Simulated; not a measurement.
**Bilayer P: surface electronic structure**

Aim: the bands that angle-resolved photoemission would see on bilayer P, and the vacuum level.

Main program and level: unnamed code; DFT, PBEsol, plane-wave PAW, default files, scalar-relativistic.

## Step 1: The structure

The cell holds 8 atoms: 8 P. Its edges and angles: a = 4.379 Å, b = 3.316 Å, c = 22.373 Å, α = 90.0°, β = 90.0°, γ = 90.0°. It derives from P. How the cell was made: sheets cut from a layered crystal; 2 sheets; fields of 0 to 0.4 V/Å follow. Regions: L1, 2 atoms (2 P); L2, 2 atoms (2 P); L3, 2 atoms (2 P); rest, 2 atoms (2 P). Vacuum lies along c.

## Step 2: Relaxing the atoms

Levels and vacuum steps follow bond lengths, so the atoms are relaxed first. A dispersion term is on, which sets the spacing of the sheets.

File input.yaml:

```yaml
crystal:
  lattice:
    - [4.3793, 0.0, 0.0]
    - [0.0, 3.3164, 0.0]
    - [0.0, 0.0, 22.37276816]
  atoms:
    - { symbol: P, position: [0.41932, 0.5, 0.664771031] }
    - { symbol: P, position: [0.08068, 0.0, 0.664771031] }
    - { symbol: P, position: [0.91932, 0.0, 0.569531669] }
    - { symbol: P, position: [0.58068, 0.5, 0.569531669] }
    - { symbol: P, position: [0.41932, 0.0, 0.430468331] }
    - { symbol: P, position: [0.08068, 0.5, 0.430468331] }
    - { symbol: P, position: [0.91932, 0.5, 0.335228969] }
    - { symbol: P, position: [0.58068, 0.0, 0.335228969] }
kpoints:
  mp_grid: { grid: [6, 6, 1] }
scf:
  occupations: { method: fermi_dirac, width: 0.02 }
  n_extra_bands: 8
hamiltonian:
  xc: pbesol
  pseudopotentials: { kind: paw }
  dispersion: d3bj
output:
  forces: true
  write_potential: true
  volumetric_format: []
relax:
  f_tol: 0.03
  max_steps: 45
```

Run with:

```bash
$ dft run input.yaml --threads 4 --pin off --max-ram 11264MiB --backend cpu --events-out ev --progress --plain --runs-dir out
```

Numbers of over 12 decimals in the logs are rounded to 6 here.

The log of the run:

```text
scf.n_extra_bands = 8 over 20 filled bands (N_el = 40.0): the run solves 28 bands
Engine: dft, aarch64-unknown-linux-gnu
Pseudopotentials: kind: paw
Pseudopotential: P, paw, valence charge 5, recommended cutoff 420 eV (normal), P.paw
Functional definition: PBEsol
  exchange = pbesol_x
  correlation = pbesol_c
Crystal: 8 atoms, lattice volume = 324.931 Å³
Basis set: ecut = 420 eV, 6403 PW (Γ), exchange–correlation on 60×48×300 points (8 copies of the dense FFT grid, shifted against one another)
Bands: 28, of which v1, the nominal top of the filled ones, is band 20 counted from 1 (19 counted from 0)
Symmetry: 8 space group operations
Space group: Pbcm (ITA 57), of the structure as read, at distance tolerance 6.9e-5 Å
k-points: 16 of 36
Non-local potential: P, projectors of the file, l = 0: 2, l = 1: 2, l = 2: 2
PAW form: soft (Blöchl's): semilocal exchange-correlation on the pseudo side does not see the compensation charge
PAW frozen core: P, regenerated for the run's functional, and the local potential with it (the file was generated under x = pbe(κ = 0.804, μ = 0.219515), c = pbe(β = 0.066725))
PAW one-centre angular grid: P, 110 points (default); XC on 64 Gauss nodes
Initial density: superposition of atomic densities (neutral atoms: chi_scale 0, normalization atom), corrected by the library's trained network
Initial wavefunctions: pseudopotential atomic-orbital guess
Functional: x = pbesol(κ = 0.804, μ = 0.123457), c = pbesol(β = 0.046)
SCF iter   1: F=—  HF=-5921.900350 eV  |F-HF|=—  |Δ(HF+E_count)|=         —  Δρ=2.54e-3  dr2=8.98e-2  ethr=1.77e-3  ⟨swp⟩=10.3  Hψ=3140  notcnv=0
preconditioner: auto → Resta (q_TF=auto, 1.924 Å⁻¹)  ε∞=3.2  [insulator: Δε(μ)=0.177 eV  Ē_g=8.847 eV  σ=0.020 eV  W_gap=0.98  n_scr=36 (ndim 8)  ℏωp=13.0 eV  f_vac=0.493  D(μ)=0.06/eV (n_scr^D=0)  ε∞_Penn≈3.2  vacuum switching on, ρ_ref=5.7e-3 e/Å³]
SCF iter   2: F=—  HF=-5921.893206 eV  |F-HF|=—  |Δ(HF+E_count)|=   7.14e-3  Δρ=1.57e-3  dr2=3.31e-2  ethr=2.25e-4  ⟨swp⟩=3.4  Hψ=862  notcnv=0  defer=49
SCF iter   3: F=—  HF=-5921.889784 eV  |F-HF|=—  |Δ(HF+E_count)|=   3.42e-3  Δρ=8.36e-4  dr2=3.42e-3  ethr=8.29e-5  ⟨swp⟩=2.8  Hψ=625  notcnv=0  defer=50
SCF iter   4: F=—  HF=-5921.889481 eV  |F-HF|=—  |Δ(HF+E_count)|=   3.03e-4  Δρ=1.70e-4  dr2=1.90e-4  ethr=8.55e-6  ⟨swp⟩=2.8  Hψ=759  notcnv=0  defer=51
iter 5 did not close the SCF: its close was put off for the readings that it lacked (scf_convergence_deferred on its scf_iter line)
SCF iter   5: F=-5921.889524 eV  HF=-5921.889517 eV  |F-HF|=7.16e-6  |Δ(HF+E_count)|=   3.58e-5  Δρ=4.46e-5  dr2=1.53e-5  ethr=4.74e-7  ⟨swp⟩=2.2  Hψ=632  notcnv=0  defer=51
SCF iter   6: F=-5921.889527 eV  HF=-5921.889527 eV  |F-HF|=7.15e-7  |Δ(HF+E_count)|=   9.53e-6  Δρ=1.25e-5  dr2=1.14e-6  ethr=3.82e-8  ⟨swp⟩=11.1  Hψ=4083  notcnv=0
SCF 1 converged in 6 iterations: F = -5921.889527 eV  dr2 = 1.14e-6
  greatest PAW one-centre occupation: 0.807 electrons in one spin orbital (limit 2), on the P atom at site 7 (counted from 0), in its partial waves of l = 0
relax step   1: F+E_penalty+E_count = -5921.88952730 eV  Δ(F+E_penalty+E_count) = +0.000e0 eV  max|allowed force component| = 9.794e-2 eV/Å  Δτ_max = 0.0000 Å  (6 SCF iters, dr2 threshold 2.25e-5 eV, accepted)
Initial density: handed on by an earlier stage of this run
Initial wavefunctions: those handed on with the density
iter 1 solved again at ethr=6.48e-4 eV; its pass at ethr=3.10e-3 eV (dr2=2.59e-1 eV) is discarded
SCF iter   1: F=—  HF=-5921.993058 eV  |F-HF|=—  |Δ(HF+E_count)|=         —  Δρ=1.19e-2  dr2=2.61e-1  ethr=6.48e-4  ⟨swp⟩=1.1  Hψ=2979  notcnv=0  defer=19
preconditioner: auto → LDOS  [insulator: Δε(μ)=0.268 eV  Ē_g=8.909 eV  σ=0.020 eV  W_gap=0.50  n_scr=36 (ndim 8)  ℏωp=13.0 eV  f_vac=0.510  D(μ)=1.39/eV (n_scr^D=6)  ε∞_Penn≈3.1  β→1.0]
SCF iter   2: F=—  HF=-5921.968498 eV  |F-HF|=—  |Δ(HF+E_count)|=   2.46e-2  Δρ=2.75e-3  dr2=1.48e-1  ethr=6.48e-4  ⟨swp⟩=3.5  Hψ=813  notcnv=0  defer=19
SCF iter   3: F=—  HF=-5921.957401 eV  |F-HF|=—  |Δ(HF+E_count)|=   1.11e-2  Δρ=1.74e-3  dr2=8.14e-2  ethr=3.71e-4  ⟨swp⟩=3.3  Hψ=737  notcnv=0  defer=40
SCF iter   4: F=—  HF=-5921.949239 eV  |F-HF|=—  |Δ(HF+E_count)|=   8.16e-3  Δρ=6.75e-4  dr2=1.05e-2  ethr=2.03e-4  ⟨swp⟩=2.4  Hψ=501  notcnv=0  defer=45
SCF iter   5: F=—  HF=-5921.947753 eV  |F-HF|=—  |Δ(HF+E_count)|=   1.49e-3  Δρ=1.98e-4  dr2=9.21e-4  ethr=2.62e-5  ⟨swp⟩=3.1  Hψ=695  notcnv=0  defer=47
SCF iter   6: F=—  HF=-5921.947604 eV  |F-HF|=—  |Δ(HF+E_count)|=   1.49e-4  Δρ=3.63e-5  dr2=3.29e-5  ethr=2.30e-6  ⟨swp⟩=2.2  Hψ=649  notcnv=0  defer=47
SCF iter   7: F=—  HF=-5921.947588 eV  |F-HF|=—  |Δ(HF+E_count)|=   1.66e-5  Δρ=8.24e-6  dr2=1.76e-7  ethr=8.22e-8  ⟨swp⟩=2.2  Hψ=622  notcnv=0  defer=51
SCF iter   8: F=-5921.947588 eV  HF=-5921.947588 eV  |F-HF|=6.76e-8  |Δ(HF+E_count)|=   1.83e-7  Δρ=2.50e-6  dr2=8.65e-8  ethr=2.50e-10  ⟨swp⟩=11.4  Hψ=3613  notcnv=0
SCF 2 converged in 8 iterations: F = -5921.947588 eV  dr2 = 8.65e-8
  greatest PAW one-centre occupation: 0.808 electrons in one spin orbital (limit 2), on the P atom at site 5 (counted from 0), in its partial waves of l = 0
relax step   2: F+E_penalty+E_count = -5921.94758762 eV  Δ(F+E_penalty+E_count) = -5.806e-2 eV  max|allowed force component| = 8.525e-2 eV/Å  Δτ_max = 0.1947 Å  (8 SCF iters, accepted)
SCF iter   1: F=—  HF=-5921.949387 eV  |F-HF|=—  |Δ(HF+E_count)|=         —  Δρ=1.46e-3  dr2=3.76e-3  ethr=9.43e-5  ⟨swp⟩=4.6  Hψ=1467  notcnv=0  defer=53
preconditioner: auto → LDOS  [insulator: Δε(μ)=0.342 eV  Ē_g=8.898 eV  σ=0.020 eV  W_gap=0.51  n_scr=36 (ndim 8)  ℏωp=13.0 eV  f_vac=0.504  D(μ)=1.43/eV (n_scr^D=6)  ε∞_Penn≈3.1  β→1.0]
SCF iter   2: F=—  HF=-5921.948949 eV  |F-HF|=—  |Δ(HF+E_count)|=   4.38e-4  Δρ=3.17e-4  dr2=1.75e-3  ethr=9.39e-6  ⟨swp⟩=2.6  Hψ=935  notcnv=0  defer=52
SCF iter   3: F=—  HF=-5921.948834 eV  |F-HF|=—  |Δ(HF+E_count)|=   1.15e-4  Δρ=2.10e-4  dr2=1.15e-3  ethr=4.38e-6  ⟨swp⟩=2.1  Hψ=623  notcnv=0  defer=52
SCF iter   4: F=—  HF=-5921.948712 eV  |F-HF|=—  |Δ(HF+E_count)|=   1.23e-4  Δρ=8.31e-5  dr2=1.60e-4  ethr=2.87e-6  ⟨swp⟩=2.1  Hψ=471  notcnv=0  defer=52
SCF iter   5: F=—  HF=-5921.948690 eV  |F-HF|=—  |Δ(HF+E_count)|=   2.13e-5  Δρ=2.08e-5  dr2=8.72e-6  ethr=3.99e-7  ⟨swp⟩=2.2  Hψ=542  notcnv=0  defer=52
SCF iter   6: F=—  HF=-5921.948657 eV  |F-HF|=—  |Δ(HF+E_count)|=   3.37e-5  Δρ=3.84e-6  dr2=3.07e-7  ethr=2.18e-8  ⟨swp⟩=2.1  Hψ=658  notcnv=0  defer=52
SCF iter   7: F=-5921.948657 eV  HF=-5921.948657 eV  |F-HF|=9.27e-10  |Δ(HF+E_count)|=  5.55e-10  Δρ=1.32e-6  dr2=8.12e-9  ethr=2.50e-10  ⟨swp⟩=11.0  Hψ=3388  notcnv=0
SCF 3 converged in 7 iterations: F = -5921.948657 eV  dr2 = 8.12e-9
  greatest PAW one-centre occupation: 0.807 electrons in one spin orbital (limit 2), on the P atom at site 5 (counted from 0), in its partial waves of l = 0
relax step   3: F+E_penalty+E_count = -5921.94865651 eV  Δ(F+E_penalty+E_count) = -1.069e-3 eV  max|allowed force component| = 7.830e-2 eV/Å  Δτ_max = 0.0233 Å  (7 SCF iters, accepted)
[...]
relax step   4: F+E_penalty+E_count = -5921.94858812 eV  Δ(F+E_penalty+E_count) = +6.839e-5 eV  max|allowed force component| = 6.392e-2 eV/Å  Δτ_max = 0.0102 Å  (5 SCF iters, dr2 threshold 4.65e-6 eV, rejected (line search))
SCF iter   1: F=—  HF=-5921.949461 eV  |F-HF|=—  |Δ(HF+E_count)|=         —  Δρ=2.50e-4  dr2=1.35e-4  ethr=3.39e-6  ⟨swp⟩=3.6  Hψ=1414  notcnv=0  defer=53
preconditioner: auto → LDOS  [insulator: Δε(μ)=0.328 eV  Ē_g=8.900 eV  σ=0.020 eV  W_gap=0.50  n_scr=36 (ndim 8)  ℏωp=13.0 eV  f_vac=0.505  D(μ)=1.41/eV (n_scr^D=6)  ε∞_Penn≈3.1  β→1.0]
SCF iter   2: F=—  HF=-5921.949450 eV  |F-HF|=—  |Δ(HF+E_count)|=   1.11e-5  Δρ=8.51e-5  dr2=8.30e-5  ethr=3.39e-7  ⟨swp⟩=2.2  Hψ=899  notcnv=0  defer=52
SCF iter   3: F=—  HF=-5921.949401 eV  |F-HF|=—  |Δ(HF+E_count)|=   4.92e-5  Δρ=4.40e-5  dr2=3.06e-5  ethr=2.08e-7  ⟨swp⟩=2.0  Hψ=639  notcnv=0  defer=52
SCF iter   4: F=—  HF=-5921.949396 eV  |F-HF|=—  |Δ(HF+E_count)|=   5.07e-6  Δρ=1.33e-5  dr2=1.51e-6  ethr=7.66e-8  ⟨swp⟩=2.7  Hψ=644  notcnv=0  defer=52
SCF iter   5: F=-5921.949396 eV  HF=-5921.949396 eV  |F-HF|=6.82e-8  |Δ(HF+E_count)|=   4.41e-7  Δρ=3.01e-6  dr2=9.26e-8  ethr=2.50e-10  ⟨swp⟩=9.8  Hψ=3728  notcnv=0
SCF 5 converged in 5 iterations: F = -5921.949396 eV  dr2 = 9.26e-8
relax step   5: F+E_penalty+E_count = -5921.94939551 eV  Δ(F+E_penalty+E_count) = -7.390e-4 eV  max|allowed force component| = 1.122e-2 eV/Å  Δτ_max = 0.0050 Å  (5 SCF iters, accepted)
NSCF: frozen V_eff on 16 k-points
the band table was solved once a step of the walk had ended and its energy, with any forces and stress, was formed, with the checks that follow a solve (3134 applications of the Hamiltonian). They found nothing against the state; the energy, forces and stress were not computed again (output.eigenvalues in the input reference)
SCF converged after 5 iterations
Free energy (F): -5921.949396 eV
Harris-Foulkes:  -5921.949396 eV  (|F-HF|=6.82e-8)
Internal energy: -5921.947800 eV  (E = F + TS)
E sigma→0 (E₀):  -5921.948598 eV
Entropy (-TS):   -0.001595 eV (-0.199 meV/atom)
Fermi energy:    1.176972 eV
--- Per-component energies (eV) ---
  E_band       = -224.645730
  E_kinetic    = 560.449783
  E_local      = -12914.477799  (includes V_loc(G=0)·N_el)
  E_nonlocal   = 272.657205
  E_hartree    = 6200.787112
  E_xc         = -486.654943
  E_vxc        = -483.735492  (∫ρ·V_xc dr)
  E_paw        = -4432.901263  (= ΣΔE_a)
  E_vpaw       = -61.138103  (= ΣTr[D̂ρ^β])
  E_aug_tail   = 0.000024  (compensation charges beyond the density's cutoff)
  E_ewald      = 4879.756944
  E_disp       = -1.933632  (pairwise vdW)
  E_core_change = 0.368769  (= ΣΔE_core)
  E_smearing   = -0.001595  (= −TS)
  E_closure    = 0.000000  (closes the sum)
  Σ components = -5921.949396   (vs F -5921.949396, Δ=0.00e0)
--- Forces (eV/Å), atoms counted from 1 ---
  atom   1  P      0.00471636     0.00000000     0.00220771
  atom   2  P     -0.00471636     0.00000000     0.00220771
  atom   3  P      0.01122171     0.00000000    -0.00808466
  atom   4  P     -0.01122171     0.00000000    -0.00808466
  atom   5  P      0.01122171     0.00000000     0.00808466
  atom   6  P     -0.01122171     0.00000000     0.00808466
  atom   7  P      0.00471636     0.00000000    -0.00220771
  atom   8  P     -0.00471636     0.00000000    -0.00220771
  max |Σ_I F_I| component: 1.94e-16 eV/Å
--- Band table (eV; the first three rows and the last of 16) ---
  k-point 0: bands = [... 16 lower, -1.0505, -1.0111, 0.0172, 1.2719, 1.4786, 1.7493, 2.0611, 2.1679, ... 4 higher]
  k-point 1: bands = [... 16 lower, -1.4008, -0.8269, 0.1067, 0.8492, 1.7408, 2.0301, 2.7275, 2.8233, ... 4 higher]
  k-point 2: bands = [... 16 lower, -1.4328, -0.9652, -0.5490, -0.4255, 1.1773, 1.5080, 2.5509, 2.6527, ... 4 higher]
  k-point 15: bands = [... 16 lower, -0.8485, -0.8485, -0.8485, -0.8485, 3.1382, 3.1382, 3.1382, 3.1382, ... 4 higher]
--- Relaxed structure (5 steps of the walk, 4 accepted, 0 SCFs on fresh bases) ---
  F+E_penalty+E_count = -5921.94939551 eV   max|allowed force component| = 1.122e-2 eV/Å
  atoms:
    - { symbol: P, position: [0.419025, 0.5, 0.656889] }
    - { symbol: P, position: [0.080975, 0, 0.656889] }
    - { symbol: P, position: [0.920198, 0, 0.561894] }
    - { symbol: P, position: [0.579802, 0.5, 0.561894] }
    - { symbol: P, position: [0.420198, 0, 0.438106] }
    - { symbol: P, position: [0.079802, 0.5, 0.438106] }
    - { symbol: P, position: [0.919025, 0.5, 0.343111] }
    - { symbol: P, position: [0.580975, 0, 0.343111] }
```

Run time: 11 s. Hardware: 4 threads of Arm Neoverse V2, shared host; peak memory 0.65 GiB; 41 s of CPU time.

Relaxation path:

```csv
step,energy less that of the first step (eV),largest force component (eV/Å)
1,0.0000,0.0979
2,-0.0581,0.0852
3,-0.0591,0.0783
4,-0.0591,0.0639
5,-0.0599,0.0112
```

Relaxation step 4 was tried and not accepted.

Forces are held to the 8 operations that the run works with; a distortion that breaks them can't arise in this run.

The atoms that moved most (Å):

```csv
atom,dx,dy,dz,length
P1,-0.001,0.000,-0.176,0.176
P2,0.001,0.000,-0.176,0.176
P7,-0.001,0.000,0.176,0.176
P8,0.001,0.000,0.176,0.176
P6,-0.004,0.000,0.171,0.171
P5,0.004,0.000,0.171,0.171
P4,-0.004,0.000,-0.171,0.171
P3,0.004,0.000,-0.171,0.171
```

Final coordinates:

```cif
data_structure
_symmetry_space_group_name_H-M 'P 1'
_symmetry_Int_Tables_number 1
_cell_length_a 4.3793
_cell_length_b 3.3164
_cell_length_c 22.3728
_cell_angle_alpha 90.000
_cell_angle_beta 90.000
_cell_angle_gamma 90.000
_cell_volume 324.93
loop_
_atom_site_label
_atom_site_type_symbol
_atom_site_fract_x
_atom_site_fract_y
_atom_site_fract_z
_atom_site_occupancy
P1 P 0.41902 0.50000 0.65689 1
P2 P 0.08098 0.00000 0.65689 1
P3 P 0.92020 0.00000 0.56189 1
P4 P 0.57980 0.50000 0.56189 1
P5 P 0.42020 0.00000 0.43811 1
P6 P 0.07980 0.50000 0.43811 1
P7 P 0.91902 0.50000 0.34311 1
P8 P 0.58098 0.00000 0.34311 1
```

This step gave:

```
free energy               : -5921.9494 eV
energy at zero smearing   : -5921.9486 eV
smearing term TS          : 0.001595 eV
Fermi energy              : 1.177 eV
symmetry operations       : 8
work function, upper face : 4.483 eV
work function, lower face : 4.483 eV
```

The relaxation ends 7.5 meV an atom lower, with a largest force component of 0.011 eV/Å.

## Step 3: Layer-resolved bands, DOS and potential

This is the main run. States are solved along the surface zone's path and weighed by where they lie along the normal, since photoemission sees the top layers.

File input.yaml:

```yaml
crystal:
  lattice:
    - [4.3793, 0.0, 0.0]
    - [0.0, 3.3164, 0.0]
    - [0.0, 0.0, 22.37276816]
  atoms:
    - { symbol: P, position: [0.4190247632, 0.5, 0.6568887599] }
    - { symbol: P, position: [0.0809752368, 0.0, 0.6568887599] }
    - { symbol: P, position: [0.9201979677, 0.0, 0.5618936653] }
    - { symbol: P, position: [0.5798020323, 0.5, 0.5618936653] }
    - { symbol: P, position: [0.4201979677, 0.0, 0.4381063347] }
    - { symbol: P, position: [0.0798020323, 0.5, 0.4381063347] }
    - { symbol: P, position: [0.9190247632, 0.5, 0.3431112401] }
    - { symbol: P, position: [0.5809752368, 0.0, 0.3431112401] }
kpoints:
  mp_grid: { grid: [6, 8, 1] }
scf:
  occupations: { method: fermi_dirac, width: 0.02 }
  n_extra_bands: 10
hamiltonian:
  xc: pbesol
  pseudopotentials: { kind: paw }
output:
  forces: true
  write_potential: true
  volumetric_format: []
  dos:
    projected: true
    de: 0.05
    e_range: [-30, 12]
    method: { smearing: { sigma: 0.12, scheme: gaussian } }
  eigenstates:
    kpoints:
      - [0.5, 0.0, 0.0]
      - [0.45, 0.0, 0.0]
      - [0.4, 0.0, 0.0]
      - [0.35, 0.0, 0.0]
      - [0.3, 0.0, 0.0]
      - [0.25, 0.0, 0.0]
      # [... 40 more points ...]
      - [0.5, 0.07142857, 0.0]
      - [0.5, 0.03571429, 0.0]
    e_range: [-8.0, 6.0]
    unfold:
      supercell_matrix: [[1, 0, 0], [0, 1, 0], [0, 0, 1]]
      layers:
        axis: 3
        edges: [0.164322, 0.418271, 0.575059, 0.575159, 0.835677]
```

The log of the run:

```text
[...]
Crystal: 8 atoms, lattice volume = 324.931 Å³
Basis set: ecut = 420 eV, 6403 PW (Γ), exchange–correlation on 60×48×300 points (8 copies of the dense FFT grid, shifted against one another)
Bands: 30, of which v1, the nominal top of the filled ones, is band 20 counted from 1 (19 counted from 0)
Symmetry: 8 space group operations
[...]
k-points: 20 of 48
[...]
SCF iter   1: F=—  HF=-5920.029959 eV  |F-HF|=—  |Δ(HF+E_count)|=         —  Δρ=2.31e-3  dr2=6.56e-2  ethr=1.77e-3  ⟨swp⟩=10.3  Hψ=4257  notcnv=0
[...]
SCF iter   7: F=-5920.022540 eV  HF=-5920.022540 eV  |F-HF|=2.20e-8  |Δ(HF+E_count)|=   1.02e-7  Δρ=2.13e-6  dr2=1.04e-8  ethr=2.50e-10  ⟨swp⟩=19.0  Hψ=5671  notcnv=0
SCF 1 converged in 7 iterations: F = -5920.022540 eV  dr2 = 1.04e-8
[...]
NSCF: frozen V_eff on 48 k-points
SCF converged after 7 iterations
Free energy (F): -5920.022540 eV
[...]
Internal energy: -5920.021103 eV  (E = F + TS)
E sigma→0 (E₀):  -5920.021821 eV
Entropy (-TS):   -0.001437 eV (-0.180 meV/atom)
Fermi energy:    1.281395 eV
[...]
--- Forces (eV/Å), atoms counted from 1 ---
  atom   1  P      0.01546119     0.00000000     0.07851862
  atom   2  P     -0.01546119     0.00000000     0.07851862
  atom   3  P      0.00352372    -0.00000000     0.06153570
  atom   4  P     -0.00352372     0.00000000     0.06153570
  atom   5  P      0.00352372    -0.00000000    -0.06153570
  atom   6  P     -0.00352372     0.00000000    -0.06153570
  atom   7  P      0.01546119     0.00000000    -0.07851862
  atom   8  P     -0.01546119     0.00000000    -0.07851862
  max |Σ_I F_I| component: 2.78e-17 eV/Å
--- Band table (eV; the first three rows and the last of 20) ---
  k-point 0: bands = [... 16 lower, -1.0547, -1.0135, 0.0179, 1.2729, 1.4776, 1.7440, 2.0604, 2.1646, ... 6 higher]
  k-point 1: bands = [... 16 lower, -1.4615, -0.9005, 0.1218, 1.0608, 1.6330, 2.1302, 3.0073, 3.1870, ... 6 higher]
  k-point 2: bands = [... 16 lower, -1.3230, -0.7460, -0.0558, 0.2285, 1.3830, 1.7574, 2.3394, 2.8751, ... 6 higher]
  k-point 19: bands = [... 16 lower, -0.8485, -0.8485, -0.8485, -0.8485, 3.1367, 3.1367, 3.1367, 3.1367, ... 6 higher]
```

The job ended after 9.6 s (4 threads; peak memory 0.7 GiB).

The column dr2 measures how far the density is from self-consistency, as an energy; F and HF (Harris–Foulkes) agree once it is small.

Numbers from this step:

```yaml
free_energy: -5920.0225 eV
energy_at_zero_smearing: -5920.0218 eV
smearing_term_ts: 0.001437 eV
fermi_energy: 1.281 eV
zero_of_energy: Fermi level
share_of_occupied_states_in_no_projected_shell: 0.0166 of the occupied states in the window
dos_at_the_fermi_level: 0.7529 states/eV/cell
work_function_upper_face: 4.382 eV
work_function_lower_face: 4.382 eV
```

A(k,E), total over k along the path and E. Zero: Fermi level.

Ten even steps from '0' (0.04 eV⁻¹) to '9' (6.69 eV⁻¹), each cell a mean:
```
565532363133541035441241244565
123344325116331152588733446742
754642122324634522511121111267
346454442221367625200000000012
001124432332258883000000000000
000002332113321110000000000000
011011001210000000000000000000
133310111220000000000000000121
511422211123100000000011124776
422142111123310024445443334213
132346532222343454445531132001
456423453222456631100024433334
964100013222247610000001331139
257521101222444562000002210162
223554420123310035300023444641
310234454222100002431133101643
011134346421223311345531003300
001223445553466675466730025000
000001223545420014557643352000
000002111341000000121243430000
000032221121000000000013200000
000210000002000000000000000000
```
Columns: k along the path (Å⁻¹) from 0 to 3.33; rows upwards: E (eV) from -7.7 to 2.50.

A(k,E), top over k along the path and E. Zero: Fermi level.

Values in eV⁻¹, 12 rows by 16 columns, each cell a mean:
```
0.83 1.03 0.83 0.82 0.94 0.51 1.09 0.59 0.59 1.05 1.36 1.07 0.68 1.12 1.48 0.92
1.18 1.29 1.10 0.63 0.68 0.71 1.06 1.10 0.92 0.86 0.46 0.40 0.37 0.23 0.35 1.11
0.17 0.31 0.64 1.02 0.63 0.65 0.60 1.32 1.31 0.58 0.06 0.05 0.05 0.05 0.07 0.12
0.23 0.34 0.31 0.33 0.36 0.30 0.28 0.13 0.13 0.08 0.05 0.04 0.05 0.06 0.10 0.12
0.78 0.61 0.51 0.40 0.38 0.53 0.38 0.09 0.10 0.17 0.16 0.15 0.30 0.47 1.03 1.19
0.72 0.52 0.97 0.71 0.42 0.49 0.75 0.63 0.73 1.03 1.09 1.10 0.59 0.68 0.44 0.40
1.55 1.05 0.43 0.65 0.80 0.55 0.74 1.40 1.01 0.28 0.15 0.15 0.58 0.88 0.70 1.30
0.77 1.35 0.79 0.48 0.27 0.48 0.78 0.81 1.04 0.66 0.11 0.09 0.60 0.62 0.55 0.89
0.47 0.33 0.93 1.02 1.08 0.68 0.41 0.25 0.23 0.78 0.76 0.56 0.71 0.28 1.09 0.65
0.09 0.30 0.50 0.74 1.05 1.09 1.00 1.24 1.28 0.98 1.30 1.44 0.30 0.46 0.53 0.06
0.02 0.05 0.22 0.43 0.52 0.86 0.44 0.13 0.13 0.49 0.70 0.74 0.93 0.88 0.07 0.02
0.01 0.20 0.49 0.30 0.21 0.23 0.23 0.03 0.03 0.05 0.06 0.08 0.31 0.12 0.02 0.01
```
Columns: k along the path (Å⁻¹) from 0 to 3.33; rows upwards: E (eV) from -7.7 to 2.50.

(Part 1 of 3 ends here.)

[Logs are printed without paths, hosts, clocks, repeated set-up lines and the standing remarks that a program may print on its own settings, such as how far it seeks lower states.]

[Hosts, paths, dates, database ids (printed as entryN), source tags and the programs' standing remarks are cut or masked in the printed files.]

[Maps of the electrostatic potential energy from the program leave out the sawtooth potential of an applied field or a dipole correction, so their vacuum need not be flat; work functions include it.]
